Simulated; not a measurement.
# V_O-Zn_Mg in MgO (Fm-3m), charge +3, part 2 of 2

How does the lattice of MgO (Fm-3m) respond to V_O-Zn_Mg at charge +3, and which states lie at the filling edge? The model is a cell of 54 host atoms with 1 site emptied and Zn put on another atom's site.

Plane-wave PAW DFT, r2SCAN; relaxation and single points of a defect supercell at fixed charge in a uniform background.

So far: The starting structure; Relaxing the atoms, r2SCAN.

## (3) Single point on the relaxed structure

Level of this step: plane-wave PAW DFT, r2SCAN; single point of a charged defect supercell on the structure relaxed with r2SCAN; PAW set soft_1.

Defect states can disperse in a cell of this size, so the energy is taken again at a 2×2×2 shifted mesh, on the relaxed structure. This run also reports how far each state near the gap is spread, and the spin density at the nuclei.

The sampling is now a 2×2×2 shifted mesh.

The input, qp3_M1.point/input.yaml:

```yaml
crystal:
  checkpoint: "../qp3_M1.relax.run"
  host: checkpoint
total_charge: 3
basis:
  ecutwfc: 500
  xc_grid: 2
hamiltonian:
  xc: r2scan
  pseudopotentials: { kind: paw, paw: { folder: soft_1 } }
kpoints:
  mp_grid: { grid: [2, 2, 2], shift: [0.5, 0.5, 0.5] }
magnetization:
  spin_polarized: true
  initial_magnetization: 1
  spin_locking: { lock_magnetization: hard }
scf:
  occupations: { method: fermi_dirac, width: 0.01 }
  max_iter: 60
output:
  forces: true
  eigenvalues: true
  charged_corrections:
    epsilon: 3.24
    static_epsilon: 10.37
    defect_position: [0.416667, 0.583333, 0.583333]
  eigenstates: { localisation: true }
  populations: true
  efg: {}
checkpoint:
  read: "../qp3_M1.relax.run"
  write: "../qp3_M1.point.run"
  compress: false
  write_wavefunctions: false
  write_every: 100000
```

On the command line:

```sh
$ dft run input.yaml --threads 4 --pin off --max-ram 15073MiB --backend cpu --events-out ev --progress --plain --runs-dir out
```

Numbers of over 12 decimals in the logs are rounded to 6 here.

What it wrote:

```text
[...]
crystal.checkpoint: the structure is that of <dir>, a `relax` run, at its step 7: its result, under r2scan at a charge of 3 e; 53 atoms read, 0 with a starting moment; crystal.structure_sha256 for this input is
[...]
Crystal: 53 atoms, lattice volume = 502.776 Å³
Basis set: ecut = 500 eV, 12675 PW (Γ), exchange–correlation on 144×144×144 points (8 copies of the dense FFT grid, shifted against one another)
Bands: 266, of which v1, the nominal top of the filled ones, is band 213 counted from 1 (212 counted from 0)
Symmetry: 1 space group operations
[...]
k-points: 4 of 8 (time reversal used)
[...]
Stability of the state it starts from, as read at its close in the collinear treatment: not read, because the mixer in use, unlike msr1, does not test its closes by its own steps (another_mixer); its run was given moments
Starting moments: Σ|m| = 1 μB on 53 of 53 sites; this step starts from the density that it was given
[...]
SCF iter   1: F=—  HF=-68306.657684 eV  |F-HF|=—  |Δ(HF+E_count)|=         —  Δρ=4.13e-3 (↑1.10e-3 ↓4.13e-3)  dr2=1.20e-1  dr2_τ=1.45e-3  dr2_m=1.76e-2  M=1.000 μB ∫|m|=1.192 μB  β_m=1.20  ethr=2.80e-5  ⟨swp⟩=5.5  Hψ=12353  notcnv=0
[...]
spin=Collinear: Kerker preconditioning applied to the charge; magnetization (m = ρ↑ − ρ↓) channel mixes plain (no charge-response kernel on spin).
SCF iter   2: F=—  HF=-68306.646901 eV  |F-HF|=—  |Δ(HF+E_count)|=   1.08e-2  Δρ=1.54e-3 (↑1.54e-3 ↓1.35e-3)  dr2=5.45e-2  dr2_τ=1.69e-4  dr2_m=8.24e-4  M=1.000 μB ∫|m|=1.183 μB  β_m=1.20  ethr=2.80e-5  ⟨swp⟩=2.4  Hψ=3427  notcnv=0  κ⁻¹=1.0e0(r=1)
[...]
SCF iter  15: F=-68306.650449 eV  HF=-68306.650449 eV  |F-HF|=7.28e-11  |Δ(HF+E_count)|=   1.24e-8  Δρ=7.65e-7 (↑4.46e-7 ↓7.65e-7)  dr2=4.12e-9  dr2_τ=6.15e-11  dr2_m=3.57e-10  M=1.000 μB ∫|m|=1.183 μB  ethr=4.57e-12  ⟨swp⟩=3.0  Hψ=4425  notcnv=0
SCF 1 converged in 15 iterations: F = -68306.650449 eV  dr2 = 4.12e-9
[...]
this state was not tested for a lower state beside it, because the mixer in use, unlike msr1, does not test its closes by its own steps (another_mixer; see scf.mixing.algorithm and scf.lower_state_search)
SCF converged after 15 iterations
Magnetization: 1.0000 μB (213.0000 up, 212.0000 down)
Absolute magnetization: 1.1825 μB (∫|ρ↑−ρ↓|, with the PAW one-centre terms)
[...]
Per-site moments (μB) at R_I (Å): [(-8.475773388592075e-5, 0.852184), (0.027678, 0.864618), (0.000565793, 0.854047), [... 50 left out ...]
Free energy (F): -68306.650449 eV
[...]
Internal energy: -68306.645759 eV  (E = F + TS)
E sigma→0 (E₀):  -68306.648104 eV
Entropy (-TS):   -0.004690 eV (-0.088 meV/atom)
Fermi energy:    7.562415 (↑ 9.060827, ↓ 7.562386) eV
[...]
--- Forces (eV/Å), atoms counted from 1 ---
  atom   1  Mg     0.03509585     0.02033190     0.01373662
  atom   2  O      0.00255633    -0.01187395    -0.01087895
  [... 9 atoms left out ...]
  atom  12  O      0.01611212    -0.01517637    -0.05111631
  [... 3 atoms left out ...]
  atom  16  O      0.02139315    -0.05179618    -0.01505346
  [... 11 atoms left out ...]
  atom  28  Mg     0.02250455    -0.02259141     0.04446826
  atom  29  O     -0.01540320     0.06857677     0.01005805
  [... 2 atoms left out ...]
  atom  32  Mg     0.02096559     0.04281904    -0.02011861
  atom  33  O     -0.00856379     0.01303222     0.06540277
  atom  34  Zn    -0.04563222     0.00456177     0.00432277
  [... 10 atoms left out ...]
  atom  45  O     -0.02509578     0.02159099     0.01664738
  atom  46  Mg     0.05417851    -0.05771792     0.01253326
  [... 3 atoms left out ...]
  atom  50  Mg     0.05220722     0.01048749    -0.05639571
  [... 3 atoms left out ...]
  max |Σ_I F_I| component: 2.49e-3 eV/Å
--- PAW observables at the nuclei: V_zz in 10²¹ V/m², potentials from the cell's mean, atoms counted from 1 ---
  [... 22 lines on atoms farther from the defect left out ...]
  atom  12  O  V_zz =    +7.973702   η = 0.2614   by run symmetry: allowed
            electrostatic potential = -623.434011 V   contact ρ = 2154.868688 e/Å³   contact ρ_s (e/Å³): all electrons +0.218160, valence +0.452698
  [... 6 lines on atoms farther from the defect left out ...]
  atom  16  O  V_zz =    +7.980270   η = 0.2617   by run symmetry: allowed
[...]
atom  28  Mg V_zz =    +1.464353   η = 0.3326   by run symmetry: allowed
[...]
atom  29  O  V_zz =    +8.192552   η = 0.2681   by run symmetry: allowed
[...]
atom  32  Mg V_zz =    +1.464720   η = 0.3309   by run symmetry: allowed
[...]
atom  33  O  V_zz =    +8.188110   η = 0.2682   by run symmetry: allowed
[...]
atom  34  Zn V_zz =    -0.125734   η = 0.2912   by run symmetry: allowed
[...]
atom  45  O  V_zz =    +1.997340   η = 0.4580   by run symmetry: allowed
[...]
atom  46  Mg V_zz =    +1.460748   η = 0.3576   by run symmetry: allowed
[...]
atom  50  Mg V_zz =    +1.462840   η = 0.3539   by run symmetry: allowed
[...]
--- Charged-cell corrections in eV (Makov–Payne, q = +3.000 e, ε = 3.240 of the electrons, 10.370 with the ions) ---
[...]
E_corr1          = +7.264416  (monopole, q²α_M/2εL)
  F Makov-Payne    = n/a  (the rows are of the electrons' constant alone; dft place-levels tells what screens the charge)
[...]
--- Band table (eV; the first three rows and the last of 8) ---
[...]
[... further k-points left out ...]
--- Löwdin populations: 53 sites ---
  site symbol       q [e]    m [muB]
     0     Mg      8.4160    -0.0011
     1      O      7.3905     0.0301
  [... 9 atoms left out ...]
    11      O      7.2807     0.1532
  [... 3 atoms left out ...]
    15      O      7.2806     0.1533
  [... 11 atoms left out ...]
    27     Mg      8.4414    -0.0015
    28      O      7.2744     0.1635
  [... 2 atoms left out ...]
    31     Mg      8.4414    -0.0015
    32      O      7.2744     0.1634
    33     Zn     10.4669     0.0630
  [... 10 atoms left out ...]
    44      O      7.3906     0.0047
    45     Mg      8.4414    -0.0015
  [... 3 atoms left out ...]
    49     Mg      8.4413    -0.0015
  [... 3 atoms left out ...]
  spilling = 0.008252 (of n_electrons = 425.000000)
```

Wall time 2.7 min (4 threads of Arm Neoverse V2, shared host); peak memory 3.9 GiB.

In the SCF lines HF is the Harris–Foulkes energy and dr2 the Hartree energy of the density residual, in eV; the loop may stop once dr2 is under the threshold and the program's other checks hold. Hψ counts applications of the Hamiltonian.

Under r2SCAN at a 2×2×2 shifted mesh the largest force component on this structure is 0.07 eV/Å.

From eigenstates.tsv, first k-point; energies on the run's zero. The participation number counts the atoms that a state is spread over, of 53; bands count from 0.

```csv
spin,band,energy (eV),occupation,participation,largest share on,share
down,206,7.153,1.00,21.6,O53,0.09
down,207,7.172,1.00,24.9,O2,0.07
down,208,7.258,1.00,21.1,O8,0.09
down,209,7.295,1.00,24.7,O35,0.07
down,210,7.511,0.99,26.3,O8,0.07
down,211,7.563,0.48,26.3,O20,0.06
down,212,7.689,0.00,9.0,O29,0.15
down,213,10.661,0.00,14.0,Zn34,0.13
down,214,13.986,0.00,41.7,Zn34,0.07
down,215,14.761,0.00,14.7,Zn34,0.21
down,216,15.382,0.00,26.3,Mg46,0.08
up,207,7.129,1.00,23.2,O2,0.09
up,208,7.140,1.00,20.5,O12,0.08
up,209,7.242,1.00,23.9,O20,0.07
up,210,7.242,1.00,22.8,O8,0.09
up,211,7.485,1.00,24.1,O8,0.06
up,212,7.497,1.00,26.3,O35,0.06
up,213,10.622,0.00,13.8,Zn34,0.13
up,214,13.951,0.00,39.3,Zn34,0.08
up,215,14.698,0.00,14.8,Zn34,0.21
up,216,15.360,0.00,26.5,Mg46,0.08
up,217,15.572,0.00,18.6,Mg46,0.09
```

Valence electrons by atom (Löwdin), nearest atoms first, with the excess over far atoms of the same element, which can also hold differences between inequivalent host sites (the log counts sites from 0):

```csv
atom,distance from the centre (Å),electrons,excess
Zn34,1.20,10.467,-
O33,2.26,7.274,-0.127
O16,2.26,7.281,-0.121
O29,2.26,7.274,-0.127
O12,2.26,7.281,-0.120
Mg50,2.51,8.441,0.013
Mg32,2.51,8.441,0.013
Mg46,2.52,8.441,0.013
```

The largest moments in the atoms' spheres: O33 0.14, O29 0.14, O16 0.13, O12 0.13, Zn34 0.12, O20 0.03 μB.

Isotropic hyperfine couplings from the contact spin densities (Fermi contact term with core polarisation, no dipolar part), the largest:

```csv
atom,isotope,distance from the centre (Å),contact spin density (e/Å³),A (MHz)
Zn34,67Zn,1.20,-1.63,-67.9
O29,17O,2.26,0.230,-20.7
O33,17O,2.26,0.230,-20.7
O12,17O,2.26,0.218,-19.6
O16,17O,2.26,0.218,-19.6
O20,17O,4.82,0.0334,-3.0
O2,17O,4.82,0.0259,-2.3
O47,17O,4.82,0.0239,-2.1
O51,17O,4.82,0.0239,-2.1
O49,17O,4.35,0.0206,-1.8
```

From the caveats of place-levels on the r2SCAN run of this state at a 2×2×2 shifted mesh, each cut to its opening words:

- charge +3 (1 μB): it parts from the run that its charge is read beside by 3 carriers, of which the mean alone is read, by its potential at epsilon 3.24, taken for that of held [...]
- charge +3 (1 μB): a band-filling correction moves a carrier to the host's band edge, which changes its energy by -0.965 eV
- charge +3 (1 μB): its alignment with the host at atomic sites is doubtful: the cell is too small to show whether the defect's potential has decayed: take a larger one
- charge +3 (1 μB): the far atoms show a dipole or second moment of the defect's charge, for which the correction takes or leaves out 0.659 eV: further moments aren't read, and [...]
- charge +3 (1 μB): flagged: stability check not made

## (4) Outcome

```
charge                                                                 : +3
total moment                                                           : 1.00 μB, locked in the input
energy gained in the first finished relaxation of this state as set up : 2.34 eV, from the randomly displaced start
largest displacement from the ideal sites                              : 0.18 Å
atoms nearest to the centre                                            : Zn 1.20, O 2.26, O 2.26, O 2.26, O 2.26, Mg 2.51, Mg 2.51, Mg 2.52, Mg 2.52 Å
states at the filling edge                                             : filled in part
largest moment in an atom's sphere                                     : 0.14 μB on O33; 3 others come within a tenth of that
```

**Reading.** At charge +3 the cell relaxes by 2.34 eV from its start (a figure that depends in part on that start) in its first finished relaxation; after the last one (r2SCAN) atoms stand up to 0.18 Å from the ideal sites. place-levels (r2SCAN) holds charge +3 at 1 μB, and puts (+3/+2) at -0.03 eV (with band filling) above the valence top, with a gap of 5.68 eV. The energy fell by 2.340 eV from the randomly displaced start; against the sites as typed, Mg44 ends farthest off, by 0.18 Å, once the mean shift is taken out. Against a neutral run at the same places, place-levels reads the difference in charge as narrow (1.22 Å where it is widest against the cell, wide from 1.26 Å); the carrier so read can be that of either run. Under r2SCAN at a 2×2×2 shifted mesh, some levels at the filling edge are filled in part, under a smearing of 0.01 eV. Under r2SCAN at a 2×2×2 shifted mesh, the place-levels run that reads this state adds a band-filling term of -0.97 eV, which it does where it finds carriers beyond a band edge of the host. Under r2SCAN the spin or a carrier reads as spread out; as far as it is, those hyperfine couplings shrink as the cell grows and aren't those of a centre alone. Keep in mind: the images are only 8.9 Å apart; r2SCAN makes the gap too small and tends to spread out bound carriers.

[Logs are printed without paths, hosts, clocks, repeated set-up lines and the standing remarks that a program may print on its own settings, such as how far it seeks lower states.]

[Hosts, paths, dates, database ids (printed as entryN), source tags and the programs' standing remarks are cut or masked in the printed files.]

[A defect's name tells the site on which it was built; relaxed atoms can leave that site.]

[For some hosts the program warned that the k-mesh of the response run may be too coarse for force constants and the static dielectric constant; such warnings are not shown here.]
